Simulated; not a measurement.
# The substitutional impurity F_C in SiC (F-43m) at charge −1, part 2 of 2

One charge state (−1) of a substitutional impurity in SiC (F-43m), run in a cell of 54 host atoms with 1 C taken out and 1 F put in.

Plane-wave PAW DFT, r2SCAN; relaxation and single points of a defect supercell at fixed charge in a uniform background.

So far: The starting structure; Relaxation, r2SCAN.

## 3. Levels and charges at this geometry

Level of this step: plane-wave PAW DFT, r2SCAN; single point of a charged defect supercell on the structure relaxed with r2SCAN; PAW set soft_1.

This run also reports how far each state near the gap is spread.

The input, qm1.point/input.yaml:

```yaml
crystal:
  checkpoint: "../qm1.relax.run"
  host: checkpoint
total_charge: -1
basis:
  ecutwfc: 500
  xc_grid: 2
hamiltonian:
  xc: r2scan
  pseudopotentials: { kind: paw, paw: { folder: soft_1 } }
kpoints:
  mp_grid: { grid: [2, 2, 2], shift: [0.5, 0.5, 0.5] }
scf:
  occupations: { method: fixed }
  max_iter: 60
output:
  forces: true
  eigenvalues: true
  charged_corrections:
    epsilon: 7.06
    static_epsilon: 10.43
    defect_position: [0.416667, 0.416667, 0.416667]
  eigenstates: { localisation: true }
  populations: true
  band_densities: [{ bands: [v1, v1] }, { bands: [c1, c1] }]
  write_density: true
  write_potential: true
  volumetric_format: npy
checkpoint:
  read: "../qm1.relax.run"
  write: "../qm1.point.run"
  compress: false
  write_wavefunctions: false
  write_every: 100000
```

Started as:

```bash
> dft run input.yaml --threads 4 --pin off --max-ram 7536MiB --backend cpu --events-out ev --progress --plain --runs-dir out
```

Numbers of over 12 decimals in the logs are rounded to 6 here.

The program printed:

```text
[...]
crystal.checkpoint: the structure is that of <dir>, a `relax` run, at its step 14: its result, under r2scan at a charge of -1 e; 54 atoms read, 0 with a starting moment; crystal.structure_sha256 for this input is
[...]
Crystal: 54 atoms, lattice volume = 558.142 Å³
Basis set: ecut = 500 eV, 14163 PW (Γ), exchange–correlation on 144×144×144 points (8 copies of the dense FFT grid, shifted against one another)
Bands: 164, of which v1, the nominal top of the filled ones, is band 110 counted from 1 (109 counted from 0)
Symmetry: 1 space group operations
[...]
k-points: 4 of 8 (time reversal used)
[...]
SCF iter   1: F=—  HF=-24607.396359 eV  |F-HF|=—  |Δ(HF+E_count)|=         —  Δρ=2.03e-6  dr2=1.96e-8  dr2_τ=9.31e-10  ethr=2.81e-11  ⟨swp⟩=3.0  Hψ=1537  notcnv=0
[...]
SCF iter   2: F=-24607.396359 eV  HF=-24607.396359 eV  |F-HF|=3.14e-9  |Δ(HF+E_count)|=   5.38e-9  Δρ=1.27e-6  dr2=7.98e-9  dr2_τ=2.16e-10  ethr=8.89e-12  ⟨swp⟩=7.0  Hψ=3171  notcnv=0
SCF 1 converged in 2 iterations: F = -24607.396359 eV  dr2 = 7.98e-9
[...]
SCF converged after 2 iterations
Free energy (F): -24607.396359 eV
[...]
Internal energy: -24607.396359 eV  (E = F + TS)
E sigma→0 (E₀):  -24607.396359 eV
Fermi energy:    11.823642 eV
[...]
--- Forces (eV/Å), atoms counted from 1 ---
  atom   1  Si    -0.00022037    -0.00044814    -0.00027078
  atom   2  C     -0.00087096     0.00008387    -0.00069772
  [... 13 atoms left out ...]
  atom  16  C      0.00206337    -0.00167523     0.00029245
  [... 9 atoms left out ...]
  atom  26  C     -0.00053409    -0.00066306    -0.00019661
  atom  27  Si    -0.00288326    -0.00301589    -0.00299174
  atom  28  F     -0.00232418    -0.00079657     0.00369780
  atom  29  Si     0.00298754     0.00276454    -0.00208680
  atom  30  C      0.00108460     0.00120956     0.00201575
  [... 1 atom left out ...]
  atom  32  C      0.00020773    -0.00250878     0.00279223
  atom  33  Si     0.00333530    -0.00204902    -0.00120783
  [... 6 atoms left out ...]
  atom  40  C     -0.00077149     0.00122043     0.00034955
  [... 4 atoms left out ...]
  atom  45  Si    -0.00220279     0.00287929     0.00015012
  [... 9 atoms left out ...]
  max |Σ_I F_I| component: 5.62e-3 eV/Å
--- Charged-cell corrections in eV (Makov–Payne, q = -1.000 e, ε = 7.060 of the electrons, 10.430 with the ions) ---
[...]
E_corr1          = +0.357746  (monopole, q²α_M/2εL)
  F Makov-Payne    = n/a  (the rows are of the electrons' constant alone; dft place-levels tells what screens the charge)
[...]
--- Band table (eV) ---
[...]
[... further k-points left out ...]
--- Löwdin populations: 54 sites ---
  site symbol       q [e]
     0     Si      2.9715
     1      C      4.9862
  [... 13 atoms left out ...]
    15      C      4.9660
  [... 9 atoms left out ...]
    25      C      4.9366
    26     Si      3.2901
    27      F      7.4273
    28     Si      3.2825
    29      C      4.9356
  [... 1 atom left out ...]
    31      C      4.9972
    32     Si      2.8664
  [... 6 atoms left out ...]
    39      C      4.9661
  [... 4 atoms left out ...]
    44     Si      2.8658
  [... 9 atoms left out ...]
  spilling = 0.011174 (of n_electrons = 220.000000)
--- Band densities, each state counted as filled ---
  window                                       electrons  max residual (eV)  cut levels
  bands: [v1, v1]                               2.000000             2.1e-9           0
  bands: [c1, c1]                               2.000000             2.7e-5           0
```

Wall time 24 s (4 threads of Intel Xeon Platinum 8259CL at 2.50GHz (Skylake/Cascade Lake), shared host); peak memory 2.4 GiB; 88 s of CPU time.

States next to the filling edge at the first k-point, on the run's own zero (eigenstates.tsv). The participation number counts the atoms that a state is spread over, of 54; bands count from 0.

```
spin  band  energy (eV)  occupation  participation  largest share on  share
both   104        8.609        2.00           37.0               C26   0.05
both   105        8.655        2.00           37.1               C50   0.05
both   106        9.098        2.00           33.3                C6   0.05
both   107        9.140        2.00           33.2               C30   0.05
both   108        9.600        2.00           12.1              Si29   0.17
both   109       11.824        2.00           36.9              Si33   0.07
both   110       12.110        0.00           45.4               Si3   0.05
both   111       12.341        0.00           27.1              Si27   0.12
both   112       12.444        0.00           47.1               Si3   0.04
both   113       12.771        0.00           32.2              Si27   0.10
both   114       12.916        0.00           46.4              Si25   0.04
```

Under r2SCAN at the first k-point of a 2×2×2 shifted mesh, the highest filled state is spread over 37 of 54 atoms, and the lowest empty one, 0.29 eV above it, is spread over 45 of 54 atoms.

Valence electrons by atom (Löwdin), nearest atoms first, with the excess over far atoms of the same element, which can also hold differences between inequivalent host sites (the log counts sites from 0):

```
atom  distance from the centre (Å)  electrons  excess
 F28                          0.84      7.427       -
Si27                          1.89      3.290   0.319
Si29                          1.89      3.282   0.311
Si33                          2.18      2.866  -0.105
Si45                          2.18      2.866  -0.106
 C26                          2.97      4.937  -0.048
 C30                          2.98      4.936  -0.050
 C16                          3.05      4.966  -0.019
```

Smooth density of the highest filled band in the ab plane at fractional z = 0.417, through the centre, with atoms of C and Si within 0.45 Å of it.

Values in units of 1e-2 Å⁻³, 13 rows by 16 columns, each cell a mean:
```
0.6 0.1 0.1 0.2 0.3 0.3 0.3 0.3 0.2 0.3 0.5 0.3 0.1 0.2 0.8 1.1
0.5 0.2 0.2 0.3 0.3 0.2 0.4 0.3 0.2 0.2 0.2 0.1 0.1 0.2 0.4 0.6
0.5 0.8 0.3 0.3 0.2 0.2 0.8 0.6 0.1 0.1 0.1 0.3 0.5 0.2 0.1 0.1
0.7 0.7 0.3 0.3 0.3 0.3 0.4 0.4 0.2 0.3 0.2 0.2 0.4 0.3 0.1 0.3
0.5 0.3 0.1 0.6 1.4 1.3 0.5 0.2 0.4 1.0 1.1 0.3 0.1 0.2 0.3 0.5
0.2 0.1 0.1 0.3 0.7 0.9 0.4 0.1 0.1 0.5 0.8 0.4 0.1 0.1 0.2 0.3
0.4 0.6 0.3 0.2 0.3 0.2 0.2 0.4 0.1 0.1 0.2 0.3 0.3 0.3 0.2 0.2
1.0 1.3 0.9 0.2 0.9 1.1 0.4 0.4 0.2 0.3 0.4 0.4 0.7 0.7 0.3 0.3
0.5 0.5 0.4 0.2 0.9 2.2 1.4 0.3 0.3 1.2 1.3 0.4 0.2 0.2 0.2 0.3
0.3 0.1 0.1 0.1 0.4 0.6 0.8 0.4 0.3 0.8 1.3 0.5 0.1 0.3 0.3 0.3
0.3 0.3 0.1 0.1 0.1 0.2 0.4 0.2 0.2 0.2 0.3 0.3 0.2 0.3 0.3 0.2
0.5 0.7 0.4 0.1 0.1 0.4 1.2 1.0 0.2 0.1 0.2 0.5 0.7 0.3 0.1 0.1
0.6 0.7 0.4 0.3 0.3 0.5 1.1 0.8 0.2 0.2 0.5 0.7 0.6 0.6 0.5 0.5
```
Columns run along a (9.2 Å), rows up along b (9.2 Å). Atoms in or near the plane, at fractional coordinates: C at (0.08, 0.08), C at (0.08, 0.42), C at (0.09, 0.75), C at (0.42, 0.07), Si at (0.32, 0.32), C at (0.42, 0.75), C at (0.75, 0.09), C at (0.75, 0.42), C at (0.75, 0.75).

Smooth density of the lowest empty band in the ab plane at fractional z = 0.417, through the centre, with atoms of C and Si within 0.45 Å of it.

Ten steps, logarithmic in the rise over the least value, from '_' (0.04 × 1e-2 Å⁻³) to '@' (1.78 × 1e-2 Å⁻³), each cell a mean:
```
##**==::::--++**########++==++**##%%##++==++**##%%%%
##**----::::--++******++==--::--++****++--::==**##%%
##**----========++##**++==--::____::----::::--==**##
%%%%**==++++++==**%%%%**==----::::--====::::::--==**
%%@@@@**==++++==**%%@@%%**==------++****++--::::::==
**%%%%##++==++====##%%%%##**========******++----====
####%%##**++++++++**######******++====++****--==****
########****##########**++++******++====++++--==**##
%%##**++++**%%%%%%%%##++==::==**##**++====--..::**%%
%%##++--==**##%%%%%%**++--..__==******++----::__==##
####++::==++**####**++++==::____--++**++==--::::--++
**##**--==******++==--####++::..::==****++--------==
######++==**####**--::##@@##==--====**####++======++
%%%%%%##++##%%@@%%**::==####++++******##%%%%**++**##
%%@@%%%%****%%@@@@%%**::::--++**######%%@@@@##****##
########**==**%%@@@@%%**====**%%%%##****##%%##****##
##**++========**%%@@@@%%**++##%%%%%%**====++++++**##
##**==::--======**%%@@%%##****##%%%%**====++==--==**
****==::::========++######******####**==++**++==::==
****++....----==++++**++++++====++****++==++++==::::
**##**--__..::--++####**==::::--==**####**======::::
**####**====----**%%%%%%##++====++##%%%%@@##==----==
**########****++**%%@@%%%%##**########%%@@@@##**++**
##************####%%%%%%##**####%%%%##**##%%%%######
```
Columns run along a (9.2 Å), rows up along b (9.2 Å). Atoms in or near the plane, at fractional coordinates: C at (0.08, 0.08), C at (0.08, 0.42), C at (0.09, 0.75), C at (0.42, 0.07), Si at (0.32, 0.32), C at (0.42, 0.75), C at (0.75, 0.09), C at (0.75, 0.42), C at (0.75, 0.75).

Valence density in the ab plane at fractional z = 0.417, through the centre, with atoms of C and Si within 0.45 Å of it. It is the smooth field of the valence electrons, not physical close to the nuclei.

Ten even steps from '0' (0.1 e/Å³) to '9' (3.4 e/Å³), each cell a mean:
```
01111110001111100001111100
00000000000000000000000000
11000000111000000111000001
22100000122100000222100001
24320000134310000244310001
24442100134431000244431001
24443110124442100134442101
12332110012222110112332100
01111100000111100001111100
00000000000000000000000000
11000000001100000111000001
22100000002531000122100001
34320000002894000244310001
34442000000375100244431001
24443110000012100134442101
12332210000000000112332100
01111110000000000001111100
00000000000000000000000000
11000000111000000111000001
22100000122100000222100001
34320000134310000244210001
34442000134431001244421001
24443100134442100134432101
12332110012332110112322100
```
Columns run along a (9.2 Å), rows up along b (9.2 Å). Atoms in or near the plane, at fractional coordinates: C at (0.08, 0.08), C at (0.08, 0.42), C at (0.09, 0.75), C at (0.42, 0.07), Si at (0.32, 0.32), C at (0.42, 0.75), C at (0.75, 0.09), C at (0.75, 0.42), C at (0.75, 0.75).

From the caveats of place-levels on the r2SCAN run of this state at a 2×2×2 shifted mesh, each cut to its opening words:

- charge −1: it parts from the run at its places by a charge that spreads by about 3 Å along one vector (1.3 Å or more is wide), by its potential at epsilon 7.06, taken for [...]
- charge −1: a band-filling correction moves a carrier to the host's band edge, which changes its energy by -0.990 eV
- charge −1: its alignment with the host at atomic sites is doubtful: the mean over the far sites moves by -0.0782 eV from their farther parts to their nearer, more than [...]

## 4. What came out

```
charge                                                                 : −1
total moment                                                           : none, the run has no spin polarisation
energy gained in the first finished relaxation of this state as set up : 4.98 eV, from the randomly displaced start
largest displacement from the ideal sites                              : 0.85 Å
neighbours of F28                                                      : Si 1.81, Si 1.81, Si 2.53, Si 2.54, C 2.60, C 2.60, C 2.60, C 2.60 Å
move of F28 off its site                                               : 0.85 Å
highest filled state at the first k-point                              : spread over 37 of 54 atoms
lowest empty state at the first k-point                                : 0.29 eV above it, spread over 45 of 54 atoms
```

**Reading.** At charge −1 the cell relaxes by 4.98 eV from its start (a figure that depends in part on that start) in its first finished relaxation; after the last one (r2SCAN) atoms stand up to 0.85 Å from the ideal sites; at the first k-point the highest filled state is spread over 37 of 54 atoms and the lowest empty one lies 0.29 eV above it. place-levels (r2SCAN) holds charge −1 at 0 μB (lowest) and 2 μB (0.45 eV over the lowest), and puts (0/−1) at 1.78 eV (with band filling) above the valence top, with a gap of 1.71 eV. The energy fell by 4.983 eV from the randomly displaced start; against the sites as typed, F28 ends farthest off, by 0.85 Å, once the mean shift is taken out. F28 ends 0.84 Å from where it was put, so the defect's name tells the start alone. Against a neutral run at the same places, place-levels reads the difference in charge as wide (2.96 Å where it is widest against the cell, wide from 1.31 Å); the carrier so read can be that of either run. Under r2SCAN at a 2×2×2 shifted mesh, the place-levels run that reads this state adds a band-filling term of -0.99 eV, which it does where it finds carriers beyond a band edge of the host. What this leaves open: r2SCAN makes the gap too small and tends to spread out bound carriers.

[Logs are printed without paths, hosts, clocks, repeated set-up lines and the standing remarks that a program may print on its own settings, such as how far it seeks lower states.]

[Hosts, paths, dates, database ids (printed as entryN), source tags and the programs' standing remarks are cut or masked in the printed files.]

[A defect's name tells the site on which it was built; relaxed atoms can leave that site.]

[For some hosts the program warned that the k-mesh of the response run may be too coarse for force constants and the static dielectric constant; such warnings are not shown here.]
